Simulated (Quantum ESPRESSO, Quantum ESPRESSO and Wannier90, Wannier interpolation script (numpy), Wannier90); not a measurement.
# Pb: Hall response under strain

How sensitive is the Hall response of Pb to the lattice?

Main program and level: Quantum ESPRESSO and Wannier90; PBE, plane waves, spinors with spin–orbit coupling; Wannier interpolation.

**1. Set-up**

The structure is cubic, space group Fm-3m (No. 225). Conventional cell: a = 4.950 Å, b = 4.950 Å, c = 4.950 Å, α = 90.00°, β = 90.00°, γ = 90.00°. Nearest to Pb lie 12 Pb at 3.50 Å.

The cell is taken from the Crystallography Open Database. 

**2. Self-consistent run, Quantum ESPRESSO**

Without spin–orbit coupling the spin Hall conductivity of a non-magnetic crystal vanishes, so the run uses two-component states. It also sets the energy scale for the windows of the Wannier step.

scf.in

```
&control
  calculation = 'scf', prefix = 'w', outdir = './tmp', pseudo_dir = './pseudo'
/
&system
  ibrav = 0, nat = 1, ntyp = 1
  ecutwfc = 48
  occupations = 'smearing', smearing = 'fd', degauss = 0.003675
  nbnd = 21
  noncolin = .true., lspinorb = .true.
/
&electrons
  conv_thr = 1e-09, mixing_beta = 0.4, mixing_mode = 'plain', electron_maxstep = 100
/
CELL_PARAMETERS angstrom
 0.00000000 2.47502000 2.47502000
 2.47502000 0.00000000 2.47502000
 2.47502000 2.47502000 0.00000000
ATOMIC_SPECIES
 Pb 1.0 Pb.upf
ATOMIC_POSITIONS crystal
 Pb 0.00000000 0.00000000 0.00000000
K_POINTS automatic
 7 7 7 0 0 0
```

Started as:

```console
> OMP_NUM_THREADS=1 mpirun -n 4 pw.x -nk 4 -in scf.in > scf.out
```

Output:

```text
[excerpt: banner, timings and solver notes left out]
Program PWSCF v.7.5 starts
     bravais-lattice index     =            0
     lattice parameter (alat)  =       6.6144  a.u.
     unit-cell volume          =     204.6269 (a.u.)^3
     number of atoms/cell      =            1
     number of atomic types    =            1
     number of electrons       =        14.00
     number of Kohn-Sham states=           21
[...]
Called by electrons:
     Called by c_bands:
     Called by *egterg:
     Called by h_psi:
                                        0.00s GPU  (     190 calls)
     General routines
     Parallel routines
=------------------------------------------------------------------------------=
   JOB DONE.
=------------------------------------------------------------------------------=
=------------------------------------------------------------------------------=
   JOB DONE.
=------------------------------------------------------------------------------=
[key lines of the parts left out:]
!    total energy              =    -140.47600967 Ry
the Fermi energy is    11.2518 ev
convergence has been achieved in   6 iterations
```

Elapsed: 3.2 s, on 4 MPI ranks of Arm Neoverse V2, shared host; 13 s of CPU time.

Numbers from this step:

| Property | Result |
| --- | --- |
| Fermi energy | 11.25 eV |

The run, held to time reversal, converged; its Fermi energy lies at 11.25 eV on this program's zero.

**3. Non-self-consistent run**

This interface needs every point of a uniform mesh, without symmetry, and many empty states for the outer window.

nscf.in

```
&control
  calculation = 'nscf', prefix = 'w', outdir = './tmp', pseudo_dir = './pseudo', verbosity = 'low'
/
&system
  ibrav = 0, nat = 1, ntyp = 1
  ecutwfc = 48
  occupations = 'smearing', smearing = 'fd', degauss = 0.003675
  nbnd = 24
  noncolin = .true., lspinorb = .true.
  nosym = .true., noinv = .true.
/
&electrons
  conv_thr = 1e-09, mixing_beta = 0.4, mixing_mode = 'plain', electron_maxstep = 100, diago_full_acc = .true.
/
CELL_PARAMETERS angstrom
 0.00000000 2.47502000 2.47502000
 2.47502000 0.00000000 2.47502000
 2.47502000 2.47502000 0.00000000
ATOMIC_SPECIES
 Pb 1.0 Pb.upf
ATOMIC_POSITIONS crystal
 Pb 0.00000000 0.00000000 0.00000000
K_POINTS crystal
125
 0.0000000000 0.0000000000 0.0000000000 0.00800000
 0.0000000000 0.0000000000 0.2000000000 0.00800000
 0.0000000000 0.0000000000 0.4000000000 0.00800000
 ... (the rest of the uniform mesh)
```

Started as:

```console
> OMP_NUM_THREADS=1 mpirun -n 4 pw.x -nk 4 -in nscf.in > nscf.out
```

Output:

```text
[excerpt: banner, timings and solver notes left out]
[banner, memory and clock lines left out]
     bravais-lattice index     =            0
     lattice parameter (alat)  =       6.6144  a.u.
     unit-cell volume          =     204.6269 (a.u.)^3
     number of atoms/cell      =            1
     number of atomic types    =            1
     number of electrons       =        14.00
     number of Kohn-Sham states=           24
     kinetic-energy cutoff     =      48.0000  Ry
     charge density cutoff     =     192.0000  Ry
[...]
Dense  grid:     9257 G-vectors     FFT dimensions: (  30,  30,  30)
     The potential is recalculated from file :
     ./tmp/w.save/charge-density
     Starting wfcs are   18 randomized atomic wfcs +    6 random wfcs
     Band Structure Calculation
     End of band structure calculation
     Number of k-points >= 100: set verbosity='high' to print the bands.
     the Fermi energy is    11.1359 ev
     (compare with:    11.2518 eV, computed in scf)
     XML data file, pseudopotentials, collected wavefunctions
                                        0.00s GPU  (    1882 calls)
                                        0.00s GPU  (    1882 calls)
```

Run time: 21 s. Hardware: 4 MPI ranks; 84 s of CPU time.

**4. The interface to Wannier90**

Overlaps between neighbouring points give spreads and the position operator; the spin matrices serve the spin current.

pw2wan.in

```
&inputpp
  outdir = './tmp', prefix = 'w', seedname = 'w'
  write_mmn = .true., write_amn = .true., write_spn = .true., spn_formatted = .true.
/
```

Started as:

```console
> OMP_NUM_THREADS=1 mpirun -n 4 pw2wannier90.x -in pw2wan.in > pw2wannier90.out
```

Output:

```text
[excerpt: banner, timings and solver notes left out]
[banner, memory and clock lines left out]
     Reading nscf_save data
     ./tmp/w.save/
     IMPORTANT: XC functional enforced from input :
     Exchange-correlation= PBE
                           (   1   4   3   4   0   0   0)
     Any further DFT definition will be discarded
     Please, verify this is what you really want
     Reading collected, re-writing distributed wavefunctions
      Spin CASE ( non-collinear )
  Wannier mode is: standalone
  -----------------
  *** Reading nnkp
  -----------------
[...]
0.000000    0.000000    0.000000  1  1  1    1.000000
[... cut ...]
  *** Compute  A projections
  Number of local k points =      125
  AMN calculated
  ---------------
  *** Compute  M
  ---------------
  Number of local k points =      125
  MMN calculated
  ------------------
  *** Compute  Spin
  ------------------
  Number of local k points =      125
  SPIN calculated
  *** Orbital terms are not computed
  *** SHC terms are not computed
  ----------------
  *** Write bands
  ----------------
  *** Plot info is not printed
  *** Parity info is not printed
  ------------
  *** Stop pp
  ------------
     Internal routines:
     Internal routines:
```

The job ended after 4.7 s (4 MPI ranks; 18 s of CPU time).

**5. Wannier90**

Wannier90 first disentangles the subspace, then fixes the gauge.

w.win

```
num_wann = 8
num_bands = 14
exclude_bands = 1-10
dis_win_max = 22.68
dis_froz_max = 12.99
dis_num_iter = 200
dis_conv_tol = 1e-7
dis_mix_ratio = 0.8
num_iter = 200
conv_tol = 1e-6
conv_window = 4
num_print_cycles = 50
guiding_centres = true
spinors = true
spn_formatted = true
write_u_matrices = true
begin projections
f=0.000000,0.000000,0.000000:s;p
end projections
begin unit_cell_cart
ang
 0.00000000 2.47502000 2.47502000
 2.47502000 0.00000000 2.47502000
 2.47502000 2.47502000 0.00000000
end unit_cell_cart
begin atoms_frac
Pb 0.00000000 0.00000000 0.00000000
end atoms_frac
mp_grid = 5 5 5
begin kpoints
 0.0000000000 0.0000000000 0.0000000000
 0.0000000000 0.0000000000 0.2000000000
 0.0000000000 0.0000000000 0.4000000000
 ... (the rest of the uniform mesh)
end kpoints
```

Started as:

```console
> OMP_NUM_THREADS=1 mpirun -n 4 wannier90.x w > wannier90.out
```

Output:

```text
[excerpt: banners, tables of k-points and intermediate centres left out]
                                    SYSTEM
                                    ------
                              Lattice Vectors (Ang)
                    a_1     0.000000   2.475020   2.475020
                    a_2     2.475020   0.000000   2.475020
                    a_3     2.475020   2.475020   0.000000
                   Unit Cell Volume:      30.32258  (Ang^3)
                        Reciprocal-Space Vectors (Ang^-1)
                    b_1    -1.269320   1.269320   1.269320
[...]
 All done: wannier90 exiting
```

Read from the output:

```
gauge-invariant spread : 13.34 Å²
diagonal spread        : 0.002961 Å²
off-diagonal spread    : 6.348 Å²
total spread           : 19.69 Å²
```

Interpolated by postw90 (geninterp) along a path through the zone, the model misses the run's bands near the Fermi energy by 191 meV r.m.s. (368 meV at most).

**6. Berry-phase sums**

The spin Berry curvature peaks sharply where spin–orbit coupling splits states near the Fermi energy, so the sum is repeated on finer meshes, and a temperature smooths the occupation step.

A script takes Wannier90's subspace and gauge as they are, with no iterations of its own, and reads the exact spin matrices. Pairs of states closer than 0.02 eV are damped in the spin and orbital sums (the key broadening serves the optics alone). Meshes are rounded to multiples of the Wannier mesh, and the results are averaged over the point group, which imposes its zeros and equalities. 

berry.in

```
seed = w
model = wannier90
reduce_mesh = true
fermi_energy = 11.25177
temperature = 100
threads = 4
electrons = 4
meshes = 35 35 35  75 75 75  110 110 110
outer_window = -0.48 22.68
frozen_window = -0.48 12.99
broadening = 0.2
```

Started as:

```console
> python berry.py berry.in
```

Output:

```text
Wannier interpolation of Berry-phase quantities

 bands 14, functions 8, k-points 125 (5 5 5), neighbours 8
 states in the outer window: 10 to 12; frozen: 2 to 6
 subspace: Omega_I = 13.3419 A^2 [...]; least singular value of the projections 5.93e-01; [...]; share on the trial orbitals 0.9786
 total spread 19.6925 A^2
   n      centre (A)                     spread (A^2)
   1    0.0000    0.0000    0.0000     1.6061
   2    0.0000    0.0000    0.0000     1.6061
   3    0.0000    0.0000    0.0000     2.7467
   4    0.0000    0.0000    0.0000     2.7467
   5    0.0000    0.0000    0.0000     2.7467
   6    0.0000    0.0000    0.0000     2.7467
[...]
sums are averaged over 96 operations of the point group (48 with time reversal)
 Fermi level of the model for 4 electrons at 100 K: 11.2520 eV (+0 meV from the typed one)
 model ready after 0 s

 anomalous Hall conductivity at the Fermi level (S/cm)
   mesh            T = 0: yz          zx          xy    |  T: yz          zx          xy       seconds   points summed
   35   35   35          0.0         0.0         0.0  |         0.0         0.0         0.0       1.0     42875
   75   75   75          0.0         0.0         0.0  |         0.0         0.0         0.0       0.4     15000
  110  110  110          0.0         0.0         0.0  |         0.0         0.0         0.0       1.0     41000
 mesh 35 35 35: spin Hall z:xy x:yz y:zx      32.7      32.7      32.7; orbital    1704.0    1704.0    1704.0; Nernst   0.000   0.000   0.000
 mesh 75 75 75: spin Hall z:xy x:yz y:zx      32.3      32.3      32.3; orbital    1702.1    1702.1    1702.1; Nernst   0.000   0.000   0.000
 mesh 110 110 110: spin Hall z:xy x:yz y:zx      32.4      32.4      32.4; orbital    1703.6    1703.6    1703.6; Nernst   0.000   0.000   0.000
 largest part removed by the averaging on the shifted mesh 35 35 35 (noise of model and mesh): ahc 0, shc 1, ohc 3

 at the Fermi level, T = 100 K: states below 4.000, density of states 0.472 /eV a cell
[...]
plasma energies xx yy zz (eV):    8.899    8.899    8.899
[...]
spin Hall conductivity ((hbar/e) S/cm); rows current, columns field
   x         0.0        0.0        0.0
             0.0        0.0       32.4
             0.0      -32.4        0.0
   y         0.0        0.0      -32.4
             0.0        0.0        0.0
            32.4        0.0        0.0
   z         0.0       32.4        0.0
           -32.4        0.0        0.0
             0.0        0.0        0.0
 orbital (atom-centred) Hall conductivity ((hbar/e) S/cm); rows current, columns field
   x         0.0        0.0        0.0
             0.0        0.0     1703.6
             0.0    -1703.6        0.0
   y         0.0        0.0    -1703.6
             0.0        0.0        0.0
          1703.6        0.0        0.0
   z         0.0     1703.6        0.0
         -1703.6        0.0        0.0
             0.0        0.0        0.0
[...]
done after 3 s
```

It took 3.2 s on 4 threads; peak memory 0.09 GiB; 10 s of CPU time.

The model misses the run's bands near the Fermi energy by more than 50 meV r.m.s. or 400 meV, so its sums are not taken as properties.

This step gave:

```
least singular value of the projections            : 0.5934
miss along the path near the Fermi energy, r.m.s.  : 0.1909 eV
miss along the path near the Fermi energy, largest : 0.3678 eV
```

**7. Self-consistent run, Quantum ESPRESSO**

The cell is changed (volume strain +0.060, counted from the unstrained cell), and the chain is run anew.

The cell differs from the one that the last finished run ended in (a 3.500 → 3.569 Å, b 3.500 → 3.569 Å, c 3.500 → 3.569 Å).

Edit scf.in of step 2 so:

```diff
@@ -14,5 +14,5 @@
 CELL_PARAMETERS angstrom
- 0.00000000 2.47502000 2.47502000
- 2.47502000 0.00000000 2.47502000
- 2.47502000 2.47502000 0.00000000
+ 0.00000000 2.52356213 2.52356213
+ 2.52356213 0.00000000 2.52356213
+ 2.52356213 2.52356213 0.00000000
 ATOMIC_SPECIES
```

Started as:

```console
> OMP_NUM_THREADS=1 mpirun -n 4 pw.x -nk 4 -in scf.in > scf.out
```

Output:

```text
[excerpt: banner, timings and solver notes left out]
[banner, memory and clock lines left out]
     bravais-lattice index     =            0
     lattice parameter (alat)  =       6.7442  a.u.
     unit-cell volume          =     216.9045 (a.u.)^3
     number of atoms/cell      =            1
     number of atomic types    =            1
     number of electrons       =        14.00
     number of Kohn-Sham states=           21
[...]
The total energy is F=E-TS. E is the sum of the following terms:
     one-electron contribution =     -32.71648715 Ry
     hartree contribution      =      26.19727501 Ry
     xc contribution           =     -39.73855769 Ry
     ewald contribution        =     -94.21921530 Ry
     convergence has been achieved in   6 iterations
     XML data file, charge density, pseudopotentials, collected wavefunctions
                                        0.00s GPU  (     189 calls)
                                        0.00s GPU  (     189 calls)
[key lines of the parts left out:]
!    total energy              =    -140.47719172 Ry
the Fermi energy is    10.4124 ev
```

The job ended after 3.2 s (4 MPI ranks; 13 s of CPU time).

Numbers from this step:

```yaml
fermi_energy: 10.41 eV
```

The run, held to time reversal, converged; its Fermi energy lies at 10.41 eV on this program's zero.

**8. Subspace and localisation**

Wannier90 is run for this member, with up to 200 localisation steps.

Edit w.win of step 5 so:

```diff
@@ -3,4 +3,4 @@
 exclude_bands = 1-10
-dis_win_max = 22.68
-dis_froz_max = 12.99
+dis_win_max = 21.47
+dis_froz_max = 12.1
 dis_num_iter = 200
@@ -21,5 +21,5 @@
 ang
- 0.00000000 2.47502000 2.47502000
- 2.47502000 0.00000000 2.47502000
- 2.47502000 2.47502000 0.00000000
+ 0.00000000 2.52356213 2.52356213
+ 2.52356213 0.00000000 2.52356213
+ 2.52356213 2.52356213 0.00000000
 end unit_cell_cart
```

Started as:

```console
> OMP_NUM_THREADS=1 mpirun -n 4 wannier90.x w > wannier90.out
```

Output:

```text
[excerpt: banners, tables of k-points and intermediate centres left out]
                                    SYSTEM
                                    ------
                              Lattice Vectors (Ang)
                    a_1     0.000000   2.523562   2.523562
                    a_2     2.523562   0.000000   2.523562
                    a_3     2.523562   2.523562   0.000000
                   Unit Cell Volume:      32.14193  (Ang^3)
                        Reciprocal-Space Vectors (Ang^-1)
                    b_1    -1.244904   1.244904   1.244904
[...]
 All done: wannier90 exiting
```

This step gave:

```yaml
gauge_invariant_spread: 13.53 Å²
diagonal_spread: 0.003067 Å²
off_diagonal_spread: 6.380 Å²
total_spread: 19.92 Å²
```

Interpolated by postw90 (geninterp) along a path through the zone, the model misses the run's bands near the Fermi energy by 172 meV r.m.s. (347 meV at most).

**9. Interpolation on dense meshes**

The same sums are made on Wannier90's model.

berry.in

```
seed = w
model = wannier90
reduce_mesh = true
fermi_energy = 10.41242
temperature = 100
threads = 4
electrons = 4
meshes = 35 35 35  70 70 70  110 110 110
outer_window = -0.96 21.47
frozen_window = -0.96 12.1
broadening = 0.2
```

Started as:

```console
> python berry.py berry.in
```

Output:

```text
Wannier interpolation of Berry-phase quantities

 bands 14, functions 8, k-points 125 (5 5 5), neighbours 8
 states in the outer window: 10 to 12; frozen: 2 to 6
 subspace: Omega_I = 13.5327 A^2 [...]; least singular value of the projections 5.97e-01; [...]; share on the trial orbitals 0.9787
 total spread 19.9158 A^2
   n      centre (A)                     spread (A^2)
   1    0.0000    0.0000    0.0000     1.6049
   2    0.0000    0.0000    0.0000     1.6049
   3    0.0000    0.0000    0.0000     2.7843
   4    0.0000    0.0000    0.0000     2.7843
   5    0.0000    0.0000    0.0000     2.7843
   6    0.0000    0.0000    0.0000     2.7843
[...]
sums are averaged over 96 operations of the point group (48 with time reversal)
 Fermi level of the model for 4 electrons at 100 K: 10.3761 eV (-36 meV from the typed one)
 model ready after 0 s

 anomalous Hall conductivity at the Fermi level (S/cm)
   mesh            T = 0: yz          zx          xy    |  T: yz          zx          xy       seconds   points summed
   35   35   35          0.0         0.0         0.0  |         0.0         0.0         0.0       1.0     42875
   70   70   70          0.0         0.0         0.0  |         0.0         0.0         0.0       0.4     13000
  110  110  110          0.0         0.0         0.0  |         0.0         0.0         0.0       1.0     41000
 mesh 35 35 35: spin Hall z:xy x:yz y:zx      17.3      17.3      17.3; orbital    1652.5    1652.5    1652.5; Nernst   0.000   0.000   0.000
 mesh 70 70 70: spin Hall z:xy x:yz y:zx      17.0      17.0      17.0; orbital    1658.8    1658.8    1658.8; Nernst   0.000   0.000   0.000
 mesh 110 110 110: spin Hall z:xy x:yz y:zx      17.2      17.2      17.2; orbital    1655.6    1655.6    1655.6; Nernst   0.000   0.000   0.000
 largest part removed by the averaging on the shifted mesh 35 35 35 (noise of model and mesh): ahc 0, shc 1, ohc 3

 at the Fermi level, T = 100 K: states below 4.000, density of states 0.526 /eV a cell
[...]
plasma energies xx yy zz (eV):    8.685    8.685    8.685
[...]
spin Hall conductivity ((hbar/e) S/cm); rows current, columns field
   x         0.0        0.0        0.0
             0.0        0.0       17.2
             0.0      -17.2        0.0
   y         0.0        0.0      -17.2
             0.0        0.0        0.0
            17.2        0.0        0.0
   z         0.0       17.2        0.0
           -17.2        0.0        0.0
             0.0        0.0        0.0
 orbital (atom-centred) Hall conductivity ((hbar/e) S/cm); rows current, columns field
   x         0.0        0.0        0.0
             0.0        0.0     1655.6
             0.0    -1655.6        0.0
   y         0.0        0.0    -1655.6
             0.0        0.0        0.0
          1655.6        0.0        0.0
   z         0.0     1655.6        0.0
         -1655.6        0.0        0.0
             0.0        0.0        0.0
[...]
done after 3 s
```

Run time: 3.1 s. Hardware: 4 threads; peak memory 0.09 GiB; 9.9 s of CPU time.

The model misses the run's bands near the Fermi energy by more than 50 meV r.m.s. or 400 meV, so its sums are not taken as properties.

This step gave:

* least singular value of the projections: 0.5971
* miss along the path near the Fermi energy, r.m.s.: 0.1717 eV
* miss along the path near the Fermi energy, largest: 0.3472 eV

(Part 1 of 2 ends here.)

[Logs and program files are shortened in this print: banners, set-up blocks, solver, clock and traceback lines can be left out without a mark of their own.]

[Logs are printed without paths, hosts, clocks, repeated set-up lines and the standing remarks that a program may print on its own settings, such as how far it seeks lower states.]

[Hosts, paths, dates, database ids (printed as entryN), source tags and the programs' standing remarks are cut or masked in the printed files.]

[Where a cell is said to come from a database of computed structures, the database is the Materials Project.]

[Lattice constants of own cells that a recipe calls measured were typed without a cited source.]
